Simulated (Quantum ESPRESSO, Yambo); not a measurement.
# Excitons of CdTe (F-43m) on ever denser meshes, part 2 of 3

Wanted: excitons and ε₂ of CdTe (F-43m), with cost.

Quantum ESPRESSO 7.5 and Yambo 5.3.0; PBE and many-body steps on it, plane waves. Known limits of the many-body steps: not at the basis limit; mesh may overstate the screening; no spin-orbit coupling in some runs; coarse k mesh; bindings not settled in the k mesh.

So far. Step 4 (Screening and self-energy, 4×4×4 mesh, 122 bands …): The gap on the mesh goes from 0.77 eV to 1.53 eV, a correction of +0.76 eV. Step 5 (Empty states on the mesh, 4×4×4 mesh, 74 bands): On this mesh the gap is 0.504 eV.

### Step 7. Excitons

Optical absorption needs the electron-hole interaction, solved here in a basis of vertical transitions on the mesh.

This step: Bethe-Salpeter equation on PBE with a scissors shift with spin-orbit coupling, plane waves, norm-conserving pseudopotentials.

File bse3.in:

```
optics
bss
bse
em1s
dipoles
rim_cut
RandQpts= 1000000
RandGvec= 1 RL
Chimod= "HARTREE"
BSKmod= "SEX"
BSEmod= "resonant"
BSSmod= "d"
BSENGexx= 20 Ry
BSENGBlk= 4 Ry
% BSEQptR
 1 | 1 |
%
% BSEBands
 39 | 46 |
%
% BEnRange
 0 | 3 | eV
%
% BDmRange
 0.1 | 0.1 | eV
%
BEnSteps= 61
% BLongDir
 1 | 0 | 0 |
%
% BndsRnXs
 27 | 74 |
%
NGsBlkXs= 4 Ry
% LongDrXs
 1 | 1 | 1 |
%
% KfnQP_E
 0.763 | 1.0 | 1.0 |
%
WRbsWF
FFTGvecs= 42 Ry
```

Started as:

```bash
> OMP_NUM_THREADS=2 mpirun -n 4 yambo -F bse3.in -J bse3 -C bse3 > bse3.log
```

The log of the run:

```text
 Yambo, version 5.3.0

 [02] CORE Variables Setup
 =========================

  [... cell, symmetries and grids as in the set-up ...]

  [02.05] Energies & Occupations
  ==============================

  [X] === General ===
  [X] Electronic Temperature                        :  0.000000  0.000000 [eV K]
  [X] Bosonic    Temperature                        :  0.000000  0.000000 [eV K]
  [X] Finite Temperature mode                       : no
  [X] El. density                                   :  0.64683E+24 [cm-3]
  [X] Fermi Level                                   :  8.554281 [eV]

  [X] === Gaps and Widths ===
  [X] Conduction Band Min                           :  0.503960 [eV]
  [X] Valence Band Max                              :  0.000000 [eV]
  [X] Filled Bands                                  :   44
  [X] Empty Bands                                   :   45   74
  [X] Direct Gap                                    :  0.503960 [eV]
  [X] Direct Gap localized at k                     :  1
  [X] Indirect Gap                                  :  0.503960 [eV]
  [X] Indirect Gap between kpts                     :  1  1
  [X] Last valence band width                       :  2.405463 [eV]
  [X] 1st conduction band width                     :  3.251695 [eV]

 [03] Transferred momenta grid and indexing
 ==========================================

 [BZ sampling] Q-grid is User defined and/or read from the database

 IBZ Q-points                                      :   8
 BZ  Q-points                                      :   64

 K/Q-points units:
 rlu = crystal or reduced units; cc = cartesian coordinates; iku = interal k-units

 Q [1]          [rlu]:  0.000000  0.000000  0.000000
 Q [2]          [rlu]: -0.71308E-17 -0.71308E-17  0.25000
 Q [3]          [rlu]:  0.14262E-16  0.14262E-16 -0.50000
 Q [4]          [rlu]: -0.21313E-17  0.25000      0.25000
 Q [5]          [rlu]: -0.78397E-17  0.25000      0.50000
 Q [6]          [rlu]:  0.14262E-16  0.25000     -0.25000
 Q [7]          [rlu]:  0.42627E-17 -0.50000     -0.50000
 Q [8]          [rlu]:  0.250000 -0.500000 -0.250000

  [03.01] X + BSE indexes
  =======================

   [03.01.01] Sigma indexes
   ========================

 [04] Coloumb potential Random Integration (RIM)
 ===============================================

  [04.01] RIM initialization
  ==========================

  * Diagonal components only detected *

  8 x (sBL volume)        :  0.067544 [a.u.]
  sBZ random points       :  1000000
  Points outside the sBZ  :   7968281
  RL volume               :  0.540354 [a.u.]
  Integrated volume       :  0.542504 [a.u.]

  [04.02] RIM integrals
  =====================

  Gamma point sphere radius             :  0.073872 [a.u.]
  Points outside the sphere             :   800476
  [Int_sBZ(q=0) 1/q^2]*(Vol_sBZ)^(-1/3) =:  7.776341
                                 should be <:  7.795600

  Summary of Coulomb integrals for non-metallic bands |Q|[au] RIM/Bare

  Q [1] 0.100000E-4 0.997530 * Q [2] 0.222181 1.068569
  Q [4] 0.256552 1.068679 * Q [6] 0.362820 1.030574
  Q [5] 0.425444 1.023203 * Q [3] 0.444362 1.020753
  Q [7] 0.513105 1.016896 * Q [8] 0.573668 1.013852

 [05] External/Internal QP corrections
 =====================================

 [QP_apply] Action to be applied: USER defined scissor

  [05.01]  QP corrections report
  ==============================

  [K+QP] === General ===
  [K+QP] Electronic Temperature                     :  0.000000  0.000000 [eV K]
  [K+QP] Bosonic    Temperature                     :  0.000000  0.000000 [eV K]
  [K+QP] Finite Temperature mode                    : no
  [K+QP] El. density                                :  0.64683E+24 [cm-3]
  [K+QP] Fermi Level                                :  0.000000 [eV]

  [K+QP] === Gaps and Widths ===
  [K+QP] Conduction Band Min                        :  1.266960 [eV]
  [K+QP] Valence Band Max                           :  0.000000 [eV]
  [K+QP] Filled Bands                               :   44
  [K+QP] Empty Bands                                :   45   74
  [K+QP] Direct Gap                                 :  1.266960 [eV]
  [K+QP] Direct Gap localized at k                  :  1
  [K+QP] Indirect Gap                               :  1.266960 [eV]
  [K+QP] Indirect Gap between kpts                  :  1  1
  [K+QP] Last valence band width                    :  2.405463 [eV]
  [K+QP] 1st conduction band width                  :  3.251695 [eV]

  [coarse-grid] Minimum Bare Gap        [ev]:  0.503960
  [coarse-grid] Minimum Gap Correction  [ev]:  0.763000

  Eqp @ K [1]
  -158.8374 -158.8374 -115.6552 -115.6552 -105.9475 -105.9475 -105.9475 -105.9475
  -102.3795 -102.3795  -67.4845  -67.4845  -61.6643  -61.6643  -61.6643  -61.6643
  -37.12204 -37.12204 -37.12204 -37.12204 -35.66174 -35.66174 -35.65657 -35.65657
  -35.65657 -35.65657 -11.43744 -11.43744  -8.85682  -8.85682  -8.85682  -8.85682
  -8.322121 -8.322121 -8.107712 -8.107712 -8.107712 -8.107711 -0.859115 -0.859115
  -0.306248E-5 -0.978855E-6 -0.678474E-6   0.00000      1.26696      1.26696      4.86944      4.86944
[...]
21.38126  21.38128
  Eqp @ K [2]
[...]
20.53148  20.53149
  Eqp @ K [3]
[...]
19.40572  19.40573
  Eqp @ K [4]
[...]
18.20204  18.20205
  Eqp @ K [5]
[...]
18.28052  18.31229
  [... 2 further k-points ...]
  Eqp @ K [8]
[...]
5.96583   6.15394   6.79302   6.82683   9.95756  10.35508  11.69591  11.70761
   11.86369  11.92696  12.05483  12.14521  14.23034  14.29051  15.31513  15.46150
   15.74366  15.74421  15.82704  15.88235  16.49965  16.58813  17.64850  17.65543
   17.93589  17.96454

 [06] Dipoles
 ============

  [06.01] Setup: observables and procedures
  =========================================

  [WARNING] [x,Vnl] slows the Dipoles computation. To neglect it rename the ns.kb_pp file

  [WARNING] [r,Vnl^pseudo] included in position and velocity dipoles.

  [WARNING] In case H contains other non local terms, these are neglected

 [07] Static Dielectric Matrix
 =============================

 [WR./bse3//ndb.em1s]------------------------------------------------------------
  Brillouin Zone Q/K grids (IBZ/BZ)                :    8   64    8   64
  RL vectors                                       :  2109 [WF]
  Coulomb cutoff potential                         : none
  Electronic Temperature                           :  0.000000 [K]
  Bosonic    Temperature                           :  0.000000 [K]
  Static diel. fun.  energies                      : Perdew, Burke & Ernzerhof(X)+Perdew, Burke & Ernzerhof(C)
  wavefunctions                                    : Perdew, Burke & Ernzerhof(X)+Perdew, Burke & Ernzerhof(C)
  Global Gauge                                     : length
  X matrix size                                    :   65
  X band range                                     :   27   74
  X e/h energy range                               : -1.000000 -1.000000 [eV]
  X Time ordering                                  : T
  X Hxc Kernel                                     : HARTREE
  X Drude frequency                                :  0.000000  0.000000
  X poles                                          :  100.0000 [o/o]
  RL vectors in the sum                            :  2109
  [r,Vnl] included                                 : yes
  Field direction                                  :  0.577350E-5  0.577350E-5  0.577350E-5
  BZ energy Double Grid                            : no
  BZ energy DbGd points                            : 0
  BZ Q point size factor                           : -1.000000
  X Optical Averaged directions                    : none

 [08] Bethe Salpeter Equation driver
 ===================================

  [08.01] Bethe Salpeter Equation @q1
  ===================================

   [08.01.01] Transition pre-analysis @q1
   ======================================

   [08.01.02] Transition Groups build-up @q1
   =========================================

   [BSK] Transition groups (total):  16
   [BSK] Size (resonant):   768
   [BSK]         (total):   768
   [BSK] N. of matrices :  1

   [08.01.03] Loading Dipoles @q1
   ==============================

   [08.01.04] Independent Particles properties @q1
   ===============================================

   ==========================================================

   [BSE] Exchange components :   725
   [BSE] Correlation components :   65  283

    [08.01.05.01] Screened interaction header I/O
    =============================================

    [08.01.05.02] Main kernel loop
    ==============================

    [08.01.05.03] Wave-Function Phases
    ==================================

    [BSE] WF phases found       :  37.17448 [o/o]

   [08.01.06] BSE solver(s) @q1
   ============================

   [08.01.07] Diago Solver @q1
   ===========================

 [11] Game Over & Game summary
```

This step gave:

```
transitions in the window                                      : 768
direct gap of the transition levels                            : 1.267 eV
lowest state                                                   : 1.211 eV
first strong exciton (over a fiftieth of the strongest listed) : 1.220 eV
binding of the lowest state below the direct gap               : 0.05603 eV
Coulomb term of one mesh cell                                  : 0.05581 eV
```

The binding is 1.0 times the screened Coulomb term of one mesh cell (0.06 eV), so it is not shown settled.

The lowest state lies at 1.211 eV, 0.056 eV under the direct gap.

Lines within 3 meV are set at the lowest of them, and the highest group, which the list may cut short, is left out. Exciton lines, with heights relative to the strongest:

```
position (eV)  lines merged  strength, relative
        1.211             5                 0.0
        1.220             3                 100
        2.067             1                 0.0
        2.072             3                 7.5
        2.772             2                 0.0
        2.776             3                 0.0
        2.799             3                  28
```

Field along x; broadening 0.1 eV; transition window only. Limits: finite bands, cutoff and mesh; mesh may overstate the screening; exciton not shown settled in the k mesh. The ε₂ by photon energy; read off at these points:

```
photon energy (eV)    BSE  no electron-hole interaction
              0.00  0.840                         0.725
              0.10  0.984                         0.843
              0.20   1.17                         0.994
              0.30   1.42                          1.19
              0.40   1.76                          1.46
              0.50   2.24                          1.83
              0.60   2.96                          2.38
              0.70   4.11                          3.23
              0.85   7.71                          5.72
              0.95   13.5                          9.41
              1.05   28.6                          18.1
              1.15   74.1                          43.2
              1.20    106                          70.5
              1.25    102                          99.2
              1.35   41.4                          60.6
              1.45   18.0                          23.8
              1.55   9.90                          11.7
              1.65   6.48                          7.06
              1.75   4.97                          4.94
              1.85   4.64                          4.02
              1.95   6.00                          4.09
              2.05   10.3                          6.03
              2.15   7.41                          7.69
              2.30   3.83                          3.43
              2.40   3.75                          2.80
              2.50   4.75                          2.90
              2.60   7.79                          3.63
              2.70   17.3                          5.58
              2.80   32.9                          11.2
              2.90   18.1                          25.2
              3.00   10.5                          22.3
```

### Step 8. Empty states on the mesh, 6×6×6 mesh, 74 bands

This step: Quantum ESPRESSO 7.5; DFT, PBE with spin-orbit coupling, plane waves, norm-conserving pseudopotentials.

File pw.in:

```
&control
  calculation = 'nscf'
  prefix = 'x'
  outdir = 'o'
  pseudo_dir = 'pseudo'
/
&system
  ibrav = 0
  nat = 2
  ntyp = 2
  ecutwfc = 94.0
  nbnd = 74
  force_symmorphic = .true.
  noncolin = .true.
  lspinorb = .true.
/
&electrons
  conv_thr = 1e-9
  electron_maxstep = 80
  diago_full_acc = .true.
  diago_thr_init = 5e-6
/
ATOMIC_SPECIES
  Cd 112.41 Cd.upf
  Te 127.6 Te.upf
CELL_PARAMETERS angstrom
  0.0000000000 3.2400000000 3.2400000000
  3.2400000000 0.0000000000 3.2400000000
  3.2400000000 3.2400000000 0.0000000000
ATOMIC_POSITIONS crystal
  Cd 0.0000000000 0.0000000000 0.0000000000
  Te 0.2500000000 0.2500000000 0.2500000000
K_POINTS automatic
  6 6 6 0 0 0
```

Started as:

```bash
> OMP_NUM_THREADS=1 mpirun -n 8 pw.x -nk 4 -in pw.in > pw.out
```

The log of the run:

```text
[banner, memory and clock lines left out]
Program PWSCF v.7.5 starts

     Atomic positions and unit cell read from directory:
     o/x.save/

     Message from routine setup:
     using ibrav=0 with symmetry is DISCOURAGED, use correct ibrav instead

     bravais-lattice index     =            0
     lattice parameter (alat)  =       8.6588  a.u.
     unit-cell volume          =     459.0517 (a.u.)^3
     number of atoms/cell      =            2
     number of atomic types    =            2
     number of electrons       =        44.00
[...]
-150.2832-150.2832-107.1009-107.1009 -97.3932 -97.3932 -97.3932 -97.3932
[...]
28.1352  28.1352

          k = 0.2357 0.2357-0.2357 (  7072 PWs)   bands (ev):

  -150.2832-150.2832-107.1009-107.1009 -97.3932 -97.3932 -97.3932 -97.3932
[...]
17.2639  17.2776  20.5526  20.5526  22.1300  22.1300  22.2428  22.2530
    22.8885  22.8885  23.1954  23.1954  23.2392  23.2643  25.7708  25.7708
    28.5348  28.5348

          k =-0.3536-0.3536 0.3536 (  7120 PWs)   bands (ev):

     [... further k-points ...]

     highest occupied, lowest unoccupied level (ev):     8.5543    9.0582

     XML data file, pseudopotentials, collected wavefunctions
```

The job ended after 20 s (8 MPI ranks; peak memory 0.8 GiB).

Numbers from this step:

| Item | Value |
| --- | --- |
| gap | 0.5040 eV |
| k of the valence top | 0, 0, 0 |
| k of the conduction bottom | 0, 0, 0 |
| least direct gap | 0.5040 eV |
| k points computed | 16 |
| lowest point of the top converged band, above the valence top | 16.04 eV |

On this mesh the gap is 0.504 eV.

### Step 9. Conversion and set-up

This step: Yambo 5.3.0; conversion and set-up on PBE with spin-orbit coupling, plane waves, norm-conserving pseudopotentials.

Started as:

```bash
> (cd o/x.save; p2y > p2y.log; mv SAVE ../..); yambo > setup.log
```

The log of the run:

```text
 Yambo, version 5.3.0

 [02] CORE Variables Setup
 =========================

  [02.01] Unit cells
  ==================

  Cell kind             :  FCC
  Atoms in the cell     :  Cd  Te
  number of Cd atoms    :  1
  number of Te atoms    :  1

  List of atomic masses
  Mass of Cd    :  112.4100
  Mass of Te    :  127.6000

  List of atomic coordinates    : [cc]
  Cd1       :  0.000000  0.000000  0.000000  order 1
  Te1       :  3.061356  3.061356  3.061356  order 2

  Alat factors          :  6.122713  6.122713  6.122713 [a.u.]
  Direct lattice volume :  459.0517 [a.u.]
[...]
Q [ 1]         [rlu]:  0.000000  0.000000  0.000000
 Q [ 2]         [rlu]: -0.71869E-18 -0.71869E-18  0.16667
 Q [ 3]         [rlu]: -0.14374E-17 -0.14374E-17  0.33333
[...]
Q [ 8]         [rlu]:  0.68355E-16  0.16667     -0.33333
 Q [ 9]         [rlu]:  0.14374E-17  0.16667     -0.16667
 Q [10]         [rlu]: -0.28418E-17  0.33333      0.33333
     [... 4 further rows ...]
 Q [15]         [rlu]:  0.166667  0.333333 -0.333333
 Q [16]         [rlu]:  0.166667 -0.500000 -0.333333

  [03.01] X indexes
  =================

   [03.01.01] Sigma indexes
   ========================

 [06] Game Over & Game summary
```

[end of part 2 of 3]

[Paths, hosts, dates, memory and timing lines, banners, echoed tables and standing remarks are left out of the program output.]

[Logs are printed without paths, hosts, clocks, repeated set-up lines and the standing remarks that a program may print on its own settings, such as how far it seeks lower states.]

[Runs of the session that timed out or met a known fault of the program may be left out.]

[Hosts, paths, dates, database ids (printed as entryN), source tags and the programs' standing remarks are cut or masked in the printed files.]
